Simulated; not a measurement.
Records of electronic-structure calculations.

```xyz
14
Lattice="0.000 5.109 5.109 5.109 0.000 5.109 5.109 5.109 0.000" Properties=species:S:1:pos:R:3 pbc="T T T" subject="Cr2CdS4: parallel and opposed starts" method="PBE with U = 3.5 eV on Cr d; plane-wave spin-polarised DFT, collinear, default PAW files, self-consistent single point (and 2 further levels or steps)" program="unnamed code" settings_of_one_run="cutoff 420 eV, 6×6×6 k-mesh, Fermi-Dirac occupations, smearing width 0.1 eV, start orbitals atoms" cost="4 runs, 12 min in all on 8 threads of Arm Neoverse V2, shared host (the runs of this entry)" notes="The run is spin-polarised, with a total moment of 12.00 μB a cell. Functional: PBE with U = 3.5 eV on Cr d. The cell is a database entry; whether it is the phase that this substance takes at low temperature was not checked, so the results belong to this structure alone." lowest_state_found="ferromagnetic (initial ferro ++++)" largest_site_moment_in_that_state="2.94 μB" net_moment_a_cell_in_that_state="12 μB" next_state="ferrimagnetic, 44.0 meV a magnetic atom higher"
Cr    6.386    6.386    6.386
Cr    6.386    3.832    3.832
Cr    3.832    3.832    6.386
Cr    3.832    6.386    3.832
Cd    0.000    0.000    0.000
Cd    2.554    2.554    2.554
S     3.978    3.978    3.978
S     8.794    6.532    6.532
S     6.240    6.240    3.978
S     6.532    8.794    6.532
S     3.978    6.240    6.240
S     8.794    8.794    8.794
S     6.240    3.978    6.240
S     6.532    6.532    8.794
```

[Logs and program files are shortened in this print: banners, set-up blocks, solver, clock and traceback lines can be left out without a mark of their own.]

[Logs are printed without paths, hosts, clocks, repeated set-up lines and the standing remarks that a program may print on its own settings, such as how far it seeks lower states.]

[Hosts, paths, dates, database ids (printed as entryN), source tags and the programs' standing remarks are cut or masked in the printed files.]

[Where a cell is said to come from a database of computed structures, the database is the Materials Project.]
